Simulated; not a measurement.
# P_Ga (+1) in a 72-atom cell of GaN (P6_3mc), part 2 of 2

Aim: the structure, spin and electronic states of P_Ga in GaN (P6_3mc) with charge +1. The model is a cell of 72 host atoms with 1 Ga taken out and 1 P put in.

Plane-wave PAW DFT, r2SCAN; relaxation and single points of a defect supercell at fixed charge in a uniform background.

So far: The starting structure; Geometry, r2SCAN.

### 2. Geometry, r2SCAN (continued)

Level of this step: plane-wave PAW DFT, r2SCAN; relaxation of all atoms of a defect supercell at fixed charge in a uniform background; PAW set soft_1.

The steps of the relaxation:

```
step  energy less that of the first step (eV)  largest force component (eV/Å)
   1                                   0.0000                          1.4652
   2                                  -1.3551                          1.0227
   3                                  -2.0329                          1.5106
   4                                  -2.1072                          1.1587
   5                                  -2.2131                          0.5170
   6                                  -2.1922                          1.1760
   7                                  -2.2736                          0.1798
   8                                  -2.2574                          0.4189
   9                                  -2.2817                          0.0588
  10                                  -2.2829                          0.0271
  11                                  -2.2830                          0.0165
```

Relaxation steps 6, 8 were tried and not accepted.

The atoms that moved most (Å, from the sites as typed, ahead of the random displacement, the mean shift of all atoms taken out):

```csv
atom,dx,dy,dz,length
N11,-0.238,-0.121,-0.113,0.290
N43,0.049,-0.185,0.097,0.215
N35,-0.101,0.138,0.095,0.195
N40,0.095,0.056,-0.145,0.182
P34,0.071,0.020,0.060,0.095
Ga9,-0.055,-0.032,-0.045,0.078
N51,-0.045,-0.055,-0.001,0.071
N59,-0.070,-0.012,-0.004,0.071
```

The largest force component ends at 0.0165 eV/Å, within the tolerance of 0.02 eV/Å. The energy fell by 2.28 eV, counted from the randomly displaced start.

Neighbours of P34 at the end:

| atom | distance (Å) |
| --- | --- |
| N35 | 1.738 |
| N43 | 1.740 |
| N40 | 1.749 |
| N11 | 2.323 |
| Ga13 | 3.120 |
| Ga58 | 3.135 |
| Ga37 | 3.140 |
| Ga66 | 3.145 |
| Ga26 | 3.155 |
| Ga45 | 3.157 |
| Ga33 | 3.184 |
| Ga42 | 3.190 |
| Ga41 | 3.193 |

### 3. Levels and charges at this geometry

Defect states can disperse in a cell of this size, so the energy is taken again at a 2×2×2 shifted mesh, on the relaxed structure. This run also reports how far each state near the gap is spread, and the spin density at the nuclei.

The sampling is now a 2×2×2 shifted mesh.

Input file qp1_M1.point/input.yaml:

```yaml
crystal:
  checkpoint: "../qp1_M1.relax.run"
  host: checkpoint
total_charge: 1
basis:
  ecutwfc: 500
  xc_grid: 2
hamiltonian:
  xc: r2scan
  pseudopotentials: { kind: paw, paw: { folder: soft_1 } }
kpoints:
  mp_grid: { grid: [2, 2, 2], shift: [0.5, 0.5, 0.5] }
magnetization:
  spin_polarized: true
  initial_magnetization: 1
  spin_locking: { lock_magnetization: hard }
scf:
  occupations: { method: fermi_dirac, width: 0.01 }
  max_iter: 80
output:
  forces: true
  eigenvalues: true
  charged_corrections:
    epsilon: [5.83, 5.83, 6.02]
    static_epsilon: [10.1, 10.1, 11.19]
    defect_position: [0.444444, 0.555556, 0.499553]
  eigenstates: { localisation: true }
  populations: true
  efg: {}
checkpoint:
  read: "../qp1_M1.relax.run"
  write: "../qp1_M1.point.run"
  compress: false
  write_wavefunctions: false
  write_every: 100000
```

On the command line:

```bash
$ dft run input.yaml --threads 8 --pin off --max-ram 15073MiB --backend cpu --events-out ev --progress --plain --runs-dir out
```

Numbers of over 12 decimals in the logs are rounded to 6 here.

Log:

```text
[...]
crystal.checkpoint: the structure is that of <dir>, a `relax` run, at its step 11: its result, under r2scan at a charge of 1 e; 72 atoms read, 0 with a starting moment; crystal.structure_sha256 for this input is
[...]
Crystal: 72 atoms, lattice volume = 818.845 Å³
Basis set: ecut = 500 eV, 20899 PW (Γ), exchange–correlation on 144×144×160 points (8 copies of the dense FFT grid, shifted against one another)
Bands: 392, of which v1, the nominal top of the filled ones, is band 320 counted from 1 (319 counted from 0)
Symmetry: 1 space group operations
[...]
k-points: 4 of 8 (time reversal used)
[...]
Stability of the state it starts from, as read at its close in the collinear treatment: not read, because the mixer in use, unlike msr1, does not test its closes by its own steps (another_mixer); its run was given moments
Starting moments: Σ|m| = 1 μB on 72 of 72 sites; this step starts from the density that it was given
[...]
SCF iter  11: F=-147326.890340 eV  HF=-147326.890340 eV  |F-HF|=2.07e-9  |Δ(HF+E_count)|=   1.51e-9  Δρ=7.11e-7 (↑6.93e-7 ↓7.11e-7)  dr2=6.94e-9  dr2_τ=7.61e-11  dr2_m=3.14e-10  M=1.000 μB ∫|m|=1.147 μB  ethr=5.15e-12  ⟨swp⟩=3.5  Hψ=8244  notcnv=0
SCF 1 converged in 11 iterations: F = -147326.890340 eV  dr2 = 6.94e-9
[...]
this state was not tested for a lower state beside it, because the mixer in use, unlike msr1, does not test its closes by its own steps (another_mixer; see scf.mixing.algorithm and scf.lower_state_search)
SCF converged after 11 iterations
Magnetization: 1.0000 μB (320.0000 up, 319.0000 down)
Absolute magnetization: 1.1504 μB (∫|ρ↑−ρ↓|, with the PAW one-centre terms)
[...]
Per-site moments (μB) at R_I (Å): [(9.937944502858423e-5, 0.800718), (-0.000494703, 0.783308), (-0.00134156, 0.795931), [... 69 left out ...]
Free energy (F): -147326.890340 eV
[...]
Internal energy: -147326.890340 eV  (E = F + TS)
E sigma→0 (E₀):  -147326.890340 eV
Fermi energy:    12.071901 (↑ 12.184677, ↓ 10.893984) eV
[...]
--- Forces (eV/Å), atoms counted from 1 ---
  atom   1  Ga    -0.01763329     0.00301660     0.00215893
  atom   2  Ga    -0.06159626    -0.04718710    -0.02201438
  [... 8 atoms left out ...]
  atom  11  N      0.16988845     0.00119644     0.11762724
  [... 1 atom left out ...]
  atom  13  Ga    -0.04172506    -0.01640815     0.03091253
  [... 12 atoms left out ...]
  atom  26  Ga     0.02343832    -0.05110882     0.01321834
  [... 6 atoms left out ...]
  atom  33  Ga    -0.00562290    -0.00248531    -0.03395866
  atom  34  P      0.01417103     0.12841881    -0.04330146
  atom  35  N     -0.18025577     0.00580837     0.06271109
  [... 4 atoms left out ...]
  atom  40  N     -0.02694469    -0.08517218    -0.19083334
  atom  41  Ga     0.00094736     0.01981275    -0.00716961
  atom  42  Ga     0.00762639     0.02076893     0.00383960
  atom  43  N      0.06458914    -0.09702762     0.06641258
  [... 29 atoms left out ...]
  max |Σ_I F_I| component: 2.76e-3 eV/Å
--- PAW observables at the nuclei: V_zz in 10²¹ V/m², potentials from the cell's mean, atoms counted from 1 ---
  [... 20 lines on atoms farther from the defect left out ...]
  atom  11  N  V_zz =    +0.252417   η = 0.6336   by run symmetry: allowed
            electrostatic potential = -518.400105 V   contact ρ = 1414.062330 e/Å³   contact ρ_s (e/Å³): all electrons +2.368131, valence +2.746652
  [... 2 lines on atoms farther from the defect left out ...]
  atom  13  Ga V_zz =    +6.504429   η = 0.3875   by run symmetry: allowed
[...]
atom  26  Ga V_zz =    +6.466357   η = 0.4819   by run symmetry: allowed
[...]
atom  33  Ga V_zz =    +7.432690   η = 0.1494   by run symmetry: allowed
[...]
atom  34  P  V_zz =    -7.090860   η = 0.0388   by run symmetry: allowed
[...]
atom  35  N  V_zz =    +3.613646   η = 0.0545   by run symmetry: allowed
[...]
atom  40  N  V_zz =    +3.763289   η = 0.0562   by run symmetry: allowed
[...]
atom  41  Ga V_zz =    +7.342907   η = 0.1901   by run symmetry: allowed
[...]
atom  42  Ga V_zz =    +6.629866   η = 0.5030   by run symmetry: allowed
[...]
atom  43  N  V_zz =    +3.742336   η = 0.0738   by run symmetry: allowed
[...]
F Makov-Payne    = n/a  (the rows are of the electrons' constant alone; dft place-levels tells what screens the charge)
[...]
--- Band table (eV; the first three rows and the last of 8) ---
[...]
[... further k-points left out ...]
--- Löwdin populations: 72 sites ---
  site symbol       q [e]    m [muB]
     0     Ga     12.1390     0.0003
     1     Ga     12.1533    -0.0085
  [... 8 atoms left out ...]
    10      N      5.7726     0.3968
  [... 1 atom left out ...]
    12     Ga     12.1421    -0.0008
  [... 12 atoms left out ...]
    25     Ga     12.1390    -0.0002
  [... 6 atoms left out ...]
    32     Ga     12.1412     0.0000
    33      P      3.7189     0.3748
    34      N      5.7757     0.0384
  [... 4 atoms left out ...]
    39      N      5.7798     0.0413
    40     Ga     12.1422     0.0001
    41     Ga     12.1379     0.0001
    42      N      5.7749     0.0266
  [... 29 atoms left out ...]
  spilling = 0.001931 (of n_electrons = 639.000000)
```

Run time: 3.9 min. Hardware: 8 threads of Arm Neoverse V2, shared host; peak memory 11 GiB.

The column dr2 measures how far the density is from self-consistency, as an energy; F and HF (Harris–Foulkes) agree once it is small.

Under r2SCAN at a 2×2×2 shifted mesh the largest force component on this structure is 0.19 eV/Å, so it isn't at rest in these settings.

From eigenstates.tsv, first k-point; energies on the run's zero. The participation number counts the atoms that a state is spread over, of 72; bands count from 0.

| spin | band | energy (eV) | occupation | participation | largest share on | share |
| --- | --- | --- | --- | --- | --- | --- |
| down | 313 | 8.766 | 1.00 | 42.3 | N4 | 0.05 |
| down | 314 | 8.797 | 1.00 | 41.4 | N31 | 0.04 |
| down | 315 | 8.848 | 1.00 | 47.2 | N11 | 0.05 |
| down | 316 | 8.861 | 1.00 | 41.6 | N31 | 0.05 |
| down | 317 | 9.082 | 1.00 | 42.9 | N11 | 0.04 |
| down | 318 | 9.141 | 1.00 | 41.3 | N12 | 0.04 |
| down | 319 | 12.999 | 0.00 | 8.9 | N11 | 0.24 |
| down | 320 | 13.261 | 0.00 | 44.6 | P34 | 0.09 |
| down | 321 | 13.949 | 0.00 | 48.2 | Ga42 | 0.05 |
| down | 322 | 14.026 | 0.00 | 54.5 | Ga13 | 0.05 |
| down | 323 | 14.144 | 0.00 | 51.5 | P34 | 0.06 |
| up | 314 | 8.780 | 1.00 | 42.8 | N31 | 0.04 |
| up | 315 | 8.796 | 1.00 | 45.8 | N39 | 0.04 |
| up | 316 | 8.848 | 1.00 | 40.3 | N31 | 0.05 |
| up | 317 | 9.060 | 1.00 | 42.8 | N7 | 0.04 |
| up | 318 | 9.120 | 1.00 | 40.7 | N7 | 0.04 |
| up | 319 | 11.682 | 1.00 | 5.1 | N11 | 0.31 |
| up | 320 | 13.198 | 0.00 | 62.4 | P34 | 0.03 |
| up | 321 | 13.883 | 0.00 | 39.4 | P34 | 0.07 |
| up | 322 | 13.976 | 0.00 | 44.9 | P34 | 0.07 |
| up | 323 | 14.053 | 0.00 | 37.7 | P34 | 0.10 |
| up | 324 | 14.151 | 0.00 | 44.8 | P34 | 0.08 |

Under r2SCAN at the first k-point of a 2×2×2 shifted mesh, the highest filled state is spin up, spread over 5 of 72 atoms, and the lowest empty one, 1.32 eV above it, is spin down, spread over 9 of 72 atoms.

Valence electrons by atom (Löwdin), nearest atoms first, with the excess over far atoms of the same element, which can also hold differences between inequivalent host sites (the log counts sites from 0):

```csv
atom,distance from the centre (Å),electrons,excess
P34,0.10,3.719,-
N43,1.74,5.775,-0.036
N35,1.76,5.776,-0.036
N40,1.82,5.780,-0.032
N11,2.23,5.773,-0.039
Ga13,3.13,12.142,0.002
Ga41,3.15,12.142,0.002
Ga33,3.15,12.141,0.002
```

The largest moments in the atoms' spheres: N11 0.32, P34 0.14, N40 0.04, N35 0.04, N43 0.03, N59 0.02 μB.

Contact couplings A = (2/3) μ0 ge μB gN μN ρs / (2S h), for each element's most abundant magnetic isotope:

| atom | isotope | distance from the centre (Å) | contact spin density (e/Å³) | A (MHz) |
| --- | --- | --- | --- | --- |
| P34 | 31P | 0.10 | 10.8 | 2902.3 |
| Ga58 | 69Ga | 3.20 | 0.847 | 135.1 |
| Ga66 | 69Ga | 3.20 | 0.751 | 119.7 |
| N11 | 14N | 2.23 | 2.37 | 113.4 |
| Ga45 | 69Ga | 3.22 | 0.368 | 58.7 |
| Ga2 | 69Ga | 3.22 | -0.293 | -46.7 |
| Ga10 | 69Ga | 3.24 | -0.276 | -44.0 |
| Ga9 | 69Ga | 3.25 | -0.263 | -41.9 |
| Ga37 | 69Ga | 3.22 | 0.251 | 40.0 |
| N40 | 14N | 1.82 | 0.729 | 34.9 |

From the caveats of place-levels on the r2SCAN run of this state at a 2×2×2 shifted mesh, each cut to its opening words:

- charge +1 (1 μB): it parts from the run at its places by a charge that spreads by about 1.8 Å along one vector (1.4 Å or more is wide), by the spins about the atoms, where the [...]
- charge +1 (1 μB): its displacements don't fall off away from the defect: farther atoms stand 0.015 Å off the host's places
- charge +1 (1 μB): flagged: stability check not made

### 4. Results

| Item | Value |
| --- | --- |
| charge | +1 |
| total moment | 1.00 μB, locked in the input |
| energy gained in the first finished relaxation of this state as set up | 2.28 eV, from the randomly displaced start |
| largest displacement from the ideal sites | 0.29 Å |
| neighbours of P34 | N 1.74, N 1.74, N 1.75, N 2.32, Ga 3.12, Ga 3.14, Ga 3.14, Ga 3.15, Ga 3.15, Ga 3.16, Ga 3.18, Ga 3.19, Ga 3.19 Å |
| move of P34 off its site | 0.10 Å |
| highest filled state at the first k-point | spin up, spread over 5 of 72 atoms |
| lowest empty state at the first k-point | 1.32 eV above it, spin down, spread over 9 of 72 atoms |
| largest moment in an atom's sphere | 0.32 μB on N11 |

At charge +1 the cell relaxes by 2.28 eV from its start (a figure that depends in part on that start) in its first finished relaxation; after the last one (r2SCAN) atoms stand up to 0.29 Å from the ideal sites; at the first k-point the highest filled state is spread over 5 of 72 atoms and the lowest empty one lies 1.32 eV above it. place-levels (r2SCAN) holds charge +1 at 1 μB, and puts (+2/+1) at 3.37 eV (no change of the lowest state) and (+1/0) at 2.24 eV (no change of the lowest state) above the valence top, with a gap of 2.35 eV. The energy fell by 2.283 eV from the randomly displaced start; against the sites as typed, N11 ends farthest off, by 0.29 Å, once the mean shift is taken out. Against a neutral run at the same places, place-levels reads the difference in charge as wide (1.81 Å where it is widest against the cell, wide from 1.43 Å); the carrier so read can be that of either run. Limits: r2SCAN makes the gap too small and tends to spread out bound carriers; force components of up to 0.19 eV/Å remain in a run at the final settings.

[Logs are printed without paths, hosts, clocks, repeated set-up lines and the standing remarks that a program may print on its own settings, such as how far it seeks lower states.]

[Hosts, paths, dates, database ids (printed as entryN), source tags and the programs' standing remarks are cut or masked in the printed files.]

[A defect's name tells the site on which it was built; relaxed atoms can leave that site.]

[For some hosts the program warned that the k-mesh of the response run may be too coarse for force constants and the static dielectric constant; such warnings are not shown here.]
